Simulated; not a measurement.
# LaCoO3 (Pm-3m): following an unstable mode, part 2 of 3

Wanted: the energy along a soft mode of LaCoO3 (Pm-3m) and the structure at the end.

DFT PBEsol, scalar-relativistic, plane waves, PAW; PAW set soft_1.

So far, highest frequency on the path or at a solved wavevector (cm⁻¹): step 2 (the dispersion) 710. Also lowest frequency on the path (cm⁻¹): step 2 -223.

### Step 4. The mode frozen in, largest atomic shift 0.32 Å

The atoms are moved along the unstable eigenvector, the largest shift by 0.32 Å, with the cell fixed.

Input file input.yaml:

```yaml
crystal:
  lattice:
    - [3.7631097361, 3.7631097361, 0.0]
    - [3.7631097361, 0.0, 3.7631097361]
    - [3.7631097361, 0.0, -3.7631097361]
  atoms:
    - { symbol: La, position: [0.0, 0.5, 0.5] }
    - { symbol: La, position: [0.0, 0.0, 0.0] }
    - { symbol: Co, position: [0.5, 0.25, 0.75] }
    - { symbol: Co, position: [0.5, 0.75, 0.25] }
    - { symbol: O, position: [0.5, 0.5425180266, 0.5425180266] }
    - { symbol: O, position: [0.5, -0.0425180266, -0.0425180266] }
    - { symbol: O, position: [0.5, 0.0425180266, 0.4574819734] }
    - { symbol: O, position: [0.5, 0.4574819734, 0.0425180266] }
    - { symbol: O, position: [0.0, 0.0, 0.5] }
    - { symbol: O, position: [0.0, 0.5, 0.0] }
kpoints:
  mp_grid: { grid: [10, 10, 10] }
hamiltonian:
  xc: pbesol
  pseudopotentials: { kind: paw, paw: { folder: soft_1 }, xc_functional: pbe }
scf:
  occupations: { method: methfessel_paxton, width: 0.2 }
output:
  forces: true
  stress: true
  eigenvalues: true
```

The run is started by

```bash
> dft run input.yaml --threads 4 --pin off --max-ram 10240MiB --backend cpu --events-out ev --progress --plain --runs-dir out
```

Numbers of over 12 decimals in the logs are rounded to 6 here.

The log of the run:

```text
[...]
Crystal: 10 atoms, lattice volume = 106.579 Å³
Basis set: ecut = 420 eV, 2085 PW (Γ), exchange–correlation on 72×72×72 points (8 copies of the dense FFT grid, shifted against one another)
Bands: 56, of which v1, the nominal top of the filled ones, is band 46 counted from 1 (45 counted from 0)
Symmetry: 16 space group operations
[...]
k-points: 102 of 1000
[...]
k-point 0: bands = [... 42 lower, 12.9510, 13.6234, 14.0172, 14.6704, 14.6704, 14.6795, 16.7787, 17.4507, ... 6 higher]
  k-point 1: bands = [... 42 lower, 13.0598, 13.7837, 14.1712, 14.6274, 14.6353, 14.6643, 16.9061, 17.3531, ... 6 higher]
  k-point 2: bands = [... 42 lower, 13.1953, 14.0792, 14.5086, 14.5211, 14.5499, 14.6671, 17.0874, 17.2260, ... 6 higher]
  k-point 101: bands = [... 42 lower, 14.0025, 14.0025, 14.3309, 14.3990, 14.3990, 14.7098, 16.0932, 17.3971, ... 6 higher]
[key lines of the parts left out:]
SCF converged after 10 iterations
Free energy (F): -25881.689503 eV
Fermi energy:    14.444435 eV
P = ⅓ Tr σ = 2.2315 GPa (22.315 kbar)
```

Run time: 21 s. Hardware: 4 threads of Intel Xeon Platinum 8259CL at 2.50GHz (Skylake/Cascade Lake), shared host; peak memory 0.86 GiB.

Numbers from this step:

| Property | Result |
| --- | --- |
| pressure | 2.231 GPa |
| energy from the undistorted cell | -24.61 meV/atom |

The energy, extrapolated to zero smearing, is -24.61 meV/atom against the undistorted cell.

The run ends at a pressure of 2.23 GPa, with forces up to 0.035 eV/Å.

### Step 5. Energy along the mode, all amplitudes (two of the runs are shown above)

An imaginary frequency means negative curvature, so the energy should fall and then rise again as anharmonic terms take over.

Numbers from this step:

| Quantity | Value |
| --- | --- |
| depth at the lowest point sampled | 24.61 meV/atom |
| largest atomic shift at that point | 0.32 Å |

Table of energy from the parent by largest atomic shift:

| largest atomic shift (Å) | energy from the parent (meV/atom) |
| --- | --- |
| 0.000 | 0 |
| 0.040 | -0.958 |
| 0.080 | -3.67 |
| 0.140 | -10.0 |
| 0.220 | -19.3 |
| 0.320 | -24.6 |
| 0.450 | -3.51 |
| 0.600 | 92.3 |

Displacement at unit largest shift by atom:

| atom | x (Å) | y (Å) | z (Å) | size |
| --- | --- | --- | --- | --- |
| La1 | 0.00 | 0.00 | 0.00 | 0.00 |
| La2 | 0.00 | 0.00 | 0.00 | 0.00 |
| Co3 | 0.00 | 0.00 | 0.00 | 0.00 |
| Co4 | 0.00 | 0.00 | 0.00 | 0.00 |
| O5 | 1.00 | 0.00 | 0.00 | 1.00 |
| O6 | -1.00 | 0.00 | 0.00 | 1.00 |
| O7 | 0.00 | 0.00 | 1.00 | 1.00 |
| O8 | 0.00 | 0.00 | -1.00 | 1.00 |
| O9 | 0.00 | 0.00 | 0.00 | 0.00 |
| O10 | 0.00 | 0.00 | 0.00 | 0.00 |

The lowest of the steps tried is at 0.32 Å, 24.6 meV/atom below the parent; the bottom of the well need not coincide with a step.

### Step 6. Relaxing from the distorted cell

Starting from the lowest point found, all atoms and the cell are let go, so that strain and other modes of the same symmetry can join in.

input.yaml, as its differences from that of step 4:

```diff
@@ -27 +27,6 @@
   eigenvalues: true
+relax:
+  adjacent_minimum: "off"
+  f_tol: 0.002
+  max_steps: 120
+  cell: { stress_tol: 0.03 }
```

The log of the run:

```text
[...]
Crystal: 10 atoms, lattice volume = 106.579 Å³
Basis set: ecut = 420 eV, 2085 PW (Γ), exchange–correlation on 72×72×72 points (8 copies of the dense FFT grid, shifted against one another)
Bands: 56, of which v1, the nominal top of the filled ones, is band 46 counted from 1 (45 counted from 0)
Symmetry: 16 space group operations
[...]
k-points: 102 of 1000
[...]
SCF iter   1: F=—  HF=-25884.850117 eV  |F-HF|=—  |Δ(HF+E_count)|=         —  Δρ=1.90e-1  dr2=2.83e1  ethr=3.10e-3  ⟨swp⟩=4.2  Hψ=18853  notcnv=0
[...]
SCF iter  10: F=-25881.689503 eV  HF=-25881.689504 eV  |F-HF|=7.17e-8  |Δ(HF+E_count)|=   1.22e-7  S|Δr|=    0.00e0  Δρ=1.10e-5  dr2=9.96e-8  ethr=1.09e-10  ⟨swp⟩=12.7  Hψ=32682  notcnv=0
SCF 1 converged in 10 iterations: F = -25881.689503 eV  dr2 = 9.96e-8
[...]
relax step   1: F+E_penalty+E_count = -25881.68950343 eV  Δ(F+E_penalty+E_count) = +0.000e0 eV  max|allowed force component| = 3.489e-2 eV/Å  Δτ_max = 0.0000 Å  P = +2.231 GPa  Ω = 106.579 Å³  (10 SCF iters, dr2 threshold 1.00e-7 eV, accepted)
Crystal: 10 atoms, lattice volume = 107.348 Å³
Basis set: ecut = 420 eV, 2093 PW (Γ), exchange–correlation on 72×72×72 points (8 copies of the dense FFT grid, shifted against one another)
[...]
SCF iter   6: F=-25881.721135 eV  HF=-25881.721135 eV  |F-HF|=3.11e-8  |Δ(HF+E_count)|=   1.94e-7  S|Δr|=    0.00e0  Δρ=9.76e-6  dr2=1.14e-7  ethr=1.09e-9  ⟨swp⟩=8.0  Hψ=26539  notcnv=0
SCF 2 converged in 6 iterations: F = -25881.721135 eV  dr2 = 1.14e-7
[...]
relax step   2: F+E_penalty+E_count = -25881.72113453 eV  Δ(F+E_penalty+E_count) = -3.163e-2 eV  max|allowed force component| = 2.289e-2 eV/Å  Δτ_max = 0.0019 Å  P = +0.388 GPa  Ω = 107.348 Å³  energy of the carried Pulay correction = -2.344e-3 eV  (6 SCF iters, dr2 threshold 1.00e-6 eV, accepted)
Crystal: 10 atoms, lattice volume = 107.372 Å³
Basis set: ecut = 420 eV, 2109 PW (Γ), exchange–correlation on 72×72×72 points (8 copies of the dense FFT grid, shifted against one another)
[...]
SCF iter   6: F=-25881.745790 eV  HF=-25881.745790 eV  |F-HF|=8.73e-8  |Δ(HF+E_count)|=   9.02e-7  S|Δr|=    0.00e0  Δρ=1.62e-5  dr2=3.27e-7  ethr=1.09e-9  ⟨swp⟩=9.4  Hψ=28251  notcnv=0
SCF 3 converged in 6 iterations: F = -25881.745790 eV  dr2 = 3.27e-7
relax step   3: F+E_penalty+E_count = -25881.74579040 eV  Δ(F+E_penalty+E_count) = -2.466e-2 eV  max|allowed force component| = 5.942e-2 eV/Å  Δτ_max = 0.0147 Å  P = +0.231 GPa  Ω = 107.372 Å³  energy of the carried Pulay correction = -2.417e-3 eV  (6 SCF iters, dr2 threshold 1.00e-6 eV, accepted)
[...]
relax step   4: F+E_penalty+E_count = -25881.74682576 eV  Δ(F+E_penalty+E_count) = -1.035e-3 eV  max|allowed force component| = 3.088e-2 eV/Å  Δτ_max = 0.0088 Å  P = -0.057 GPa  Ω = 107.553 Å³  energy of the carried Pulay correction = -2.968e-3 eV  (6 SCF iters, dr2 threshold 2.21e-7 eV, accepted)
[...]
relax step   5: F+E_penalty+E_count = -25881.74718553 eV  Δ(F+E_penalty+E_count) = -3.598e-4 eV  max|allowed force component| = 1.391e-3 eV/Å  Δτ_max = 0.0067 Å  P = -0.018 GPa  Ω = 107.570 Å³  energy of the carried Pulay correction = -3.018e-3 eV  (6 SCF iters, dr2 threshold 7.96e-8 eV, accepted)
[...]
relax step   6: F+E_penalty+E_count = -25881.75223735 eV  Δ(F+E_penalty+E_count) = -5.052e-3 eV  max|allowed force component| = 1.201e-3 eV/Å  Δτ_max = 0.0000 Å  P = +0.062 GPa  Ω = 107.570 Å³  stress off target by 2.37e-1 GPa  SCF on the basis re-selected at this cell (its energy is not comparable with the rows above)  (7 SCF iters)
[...]
relax step   7: F+E_penalty+E_count = -25881.75222459 eV  Δ(F+E_penalty+E_count) = +1.276e-5 eV  max|allowed force component| = 3.006e-4 eV/Å  Δτ_max = 0.0016 Å  P = +0.006 GPa  Ω = 107.603 Å³  energy of the carried Pulay correction = -9.637e-5 eV  (5 SCF iters, dr2 threshold 1.40e-7 eV, accepted)
[...]
SCF iter   5: F=-25881.752316 eV  HF=-25881.752316 eV  |F-HF|=1.46e-11  |Δ(HF+E_count)|=  5.46e-11  S|Δr|=    0.00e0  Δρ=1.64e-7  dr2=1.93e-11  ethr=1.00e-12  ⟨swp⟩=7.1  Hψ=29498  notcnv=0
SCF 8 converged in 5 iterations: F = -25881.752316 eV  dr2 = 1.93e-11
relax step   8: F+E_penalty+E_count = -25881.75231572 eV  Δ(F+E_penalty+E_count) = -9.113e-5 eV  max|allowed force component| = 2.961e-4 eV/Å  Δτ_max = 0.0000 Å  P = +0.007 GPa  Ω = 107.603 Å³  stress off target by 9.30e-3 GPa  SCF on the basis re-selected at this cell (its energy is not comparable with the rows above)  (5 SCF iters)
[...]
SCF converged after 5 iterations
[...]
Free energy (F): -25881.752316 eV
[...]
Internal energy: -25881.761268 eV  (E = F + TS)
E sigma→0 (E₀):  -25881.754554 eV
Entropy (-TS):   0.008953 eV (0.895 meV/atom)
Fermi energy:    14.217405 eV
[...]
--- Forces (eV/Å), atoms counted from 1 ---
  atom   1  La     0.00000000     0.00000000     0.00000000
  atom   2  La    -0.00000000    -0.00000000     0.00000000
  atom   3  Co    -0.00000000     0.00000000     0.00000000
  atom   4  Co    -0.00000000     0.00000000    -0.00000000
  atom   5  O      0.00029605     0.00000000     0.00000000
  atom   6  O     -0.00029605    -0.00000000     0.00000000
  atom   7  O      0.00000000    -0.00000000     0.00029605
  atom   8  O     -0.00000000     0.00000000    -0.00029605
  atom   9  O      0.00000000    -0.00000000    -0.00000000
  atom  10  O     -0.00000000     0.00000000     0.00000000
  max |Σ_I F_I| component: 6.94e-18 eV/Å
--- Stress (GPa, compression-positive) ---
        0.009299      -0.000000      -0.000000
       -0.000000       0.001258       0.000000
       -0.000000       0.000000       0.009299
  P = ⅓ Tr σ = 0.0066 GPa (0.066 kbar)
--- Band table (eV; the first three rows and the last of 102) ---
  k-point 0: bands = [... 42 lower, 12.7651, 13.4348, 13.7765, 14.4246, 14.4246, 14.5118, 16.3857, 17.3549, ... 6 higher]
  k-point 1: bands = [... 42 lower, 12.8880, 13.5955, 13.9243, 14.3848, 14.3915, 14.5033, 16.5120, 17.2571, ... 6 higher]
  k-point 2: bands = [... 42 lower, 13.0144, 13.8864, 14.2682, 14.2735, 14.2983, 14.5252, 16.8386, 16.9886, ... 6 higher]
  k-point 101: bands = [... 42 lower, 13.8016, 13.8016, 14.1179, 14.1179, 14.2233, 14.3559, 15.8272, 17.2882, ... 6 higher]
--- Relaxed structure (6 steps of the walk, 6 accepted, 2 SCFs on fresh bases) ---
  F+E_penalty+E_count = -25881.75231572 eV   max|allowed force component| = 2.961e-4 eV/Å   (the final SCF, on the basis selected at the relaxed cell)
  cell:  # Å, volume = 107.6033 Å³
    - [3.732304, 3.862262, 0]
    - [3.732304, 0, 3.732304]
    - [3.732304, 0, -3.732304]
  atoms:
    - { symbol: La, position: [0, 0.5, 0.5] }
    - { symbol: La, position: [0, 0, 0] }
    - { symbol: Co, position: [0.500000, 0.25, 0.750000] }
    - { symbol: Co, position: [0.500000, 0.750000, 0.25] }
    - { symbol: O, position: [0.500000, 0.547006, 0.547006] }
    - { symbol: O, position: [0.500000, -0.047006, -0.047006] }
    - { symbol: O, position: [0.500000, 0.047006, 0.452994] }
    - { symbol: O, position: [0.500000, 0.452994, 0.047006] }
    - { symbol: O, position: [0, 0.0, 0.5] }
    - { symbol: O, position: [0, 0.5, 0.0] }
```

Run time: 2.6 min. Hardware: 4 threads; peak memory 0.91 GiB; 9.9 min of CPU time.

Relaxation path:

| step | energy less that of the first step (eV) | largest force component (eV/Å) | pressure (GPa) | volume (Å³) |
| --- | --- | --- | --- | --- |
| 1 | 0.0000 | 0.0349 | 2.23 | 106.58 |
| 2 | -0.0316 | 0.0229 | 0.39 | 107.35 |
| 3 | -0.0563 | 0.0594 | 0.23 | 107.37 |
| 4 | -0.0573 | 0.0309 | -0.06 | 107.55 |
| 5 | -0.0577 | 0.0014 | -0.02 | 107.57 |
| 6* | -0.0627 | 0.0012 | 0.06 | 107.57 |
| 7 | -0.0627 | 0.0003 | 0.01 | 107.60 |
| 8* | -0.0628 | 0.0003 | 0.01 | 107.60 |

Relaxation steps marked * repeat the geometry before them on a plane-wave basis chosen anew for their cell, so energy and pressure can jump there.

The run keeps the 16 symmetry operations that it works with, so distortions that break them were not tested.

| conventional cell, symmetrised | before | after | change |
| --- | --- | --- | --- |
| a (Å) | 5.322 | 5.278 | -0.8 % |
| b (Å) | 5.322 | 5.278 | -0.8 % |
| c (Å) | 7.526 | 7.725 | +2.6 % |
| volume (Å³/atom) | 10.66 | 10.76 | +1.0 % |

The atoms that moved most (Å, as changes of fractional coordinates times the final cell):

| atom | dx | dy | dz | length |
| --- | --- | --- | --- | --- |
| O5 | 0.034 | 0.000 | 0.000 | 0.034 |
| O8 | 0.000 | 0.000 | -0.034 | 0.034 |
| O7 | 0.000 | 0.000 | 0.034 | 0.034 |
| O6 | -0.034 | 0.000 | 0.000 | 0.034 |

Numbers from this step:

```yaml
pressure: 0.006618 GPa
volume_per_atom: 10.76 Å³
```

The distorted start has space group I4/mcm; the relaxation ends in I4/mcm.

### Step 7. The new phase in its own primitive cell

The relaxed structure is symmetrised, reduced to its primitive cell and relaxed tightly, as its phonons need.

input.yaml, the sections that differ from step 6:

```yaml
crystal:
  lattice:
    - [-2.6391371541, 2.6391371541, 3.8622620731]
    - [2.6391371541, -2.6391371541, 3.8622620731]
    - [2.6391371541, 2.6391371541, -3.8622620731]
  atoms:
    - { symbol: La, position: [0.25, 0.75, 0.5] }
    - { symbol: La, position: [0.75, 0.25, 0.5] }
    - { symbol: Co, position: [0.0, 0.0, 0.0] }
    - { symbol: Co, position: [0.5, 0.5, 0.0] }
    - { symbol: O, position: [0.2029938245, 0.7029938245, 0.905987649] }
    - { symbol: O, position: [0.7970061755, 0.2970061755, 0.094012351] }
    - { symbol: O, position: [0.2970061755, 0.2029938245, 0.5] }
    - { symbol: O, position: [0.7029938245, 0.7970061755, 0.5] }
    - { symbol: O, position: [0.25, 0.25, 0.0] }
    - { symbol: O, position: [0.75, 0.75, 0.0] }
relax:
  adjacent_minimum: "off"
  f_tol: 0.001
  max_steps: 60
  cell: { stress_tol: 0.01 }
# kpoints, hamiltonian, scf, output: as in step 6
```

The log of the run:

```text
[...]
Crystal: 10 atoms, lattice volume = 107.603 Å³
Basis set: ecut = 420 eV, 2109 PW (Γ), exchange–correlation on 72×72×72 points (8 copies of the dense FFT grid, shifted against one another)
Bands: 56, of which v1, the nominal top of the filled ones, is band 46 counted from 1 (45 counted from 0)
Symmetry: 16 space group operations
[...]
k-points: 102 of 1000
[...]
- { symbol: Co, position: [0.0, 0.0, 0.0] }
    - { symbol: Co, position: [0.500000, 0.500000, 0.0] }
    - { symbol: O, position: [0.202994, 0.702994, 0.905988] }
    - { symbol: O, position: [0.797006, 0.297006, 0.094012] }
    - { symbol: O, position: [0.297006, 0.202994, 0.5] }
    - { symbol: O, position: [0.7029938245, 0.7970061755, 0.5] }
    - { symbol: O, position: [0.250000, 0.250000, 0.0] }
    - { symbol: O, position: [0.750000, 0.750000, 0.0] }
[key lines of the parts left out:]
SCF converged after 6 iterations
Free energy (F): -25881.752316 eV
Fermi energy:    14.217403 eV
P = ⅓ Tr σ = 0.0066 GPa (0.066 kbar)
```

Elapsed: 42 s, on 4 threads; peak memory 0.89 GiB.

Little changed from the start: no atom moved by 0.005 Å and no cell edge by 0.1 %.

This step gave:

| Item | Value |
| --- | --- |
| pressure | 0.006621 GPa |

The largest force component left is 0.21 meV/Å and the pressure is 0.007 GPa, within the tolerances set. The cell now holds 10.76 Å³/atom.

(Continued in part 3 of 3.)

[Logs are printed without paths, hosts, clocks, repeated set-up lines and the standing remarks that a program may print on its own settings, such as how far it seeks lower states.]

[Hosts, paths, dates, database ids (printed as entryN), source tags and the programs' standing remarks are cut or masked in the printed files.]
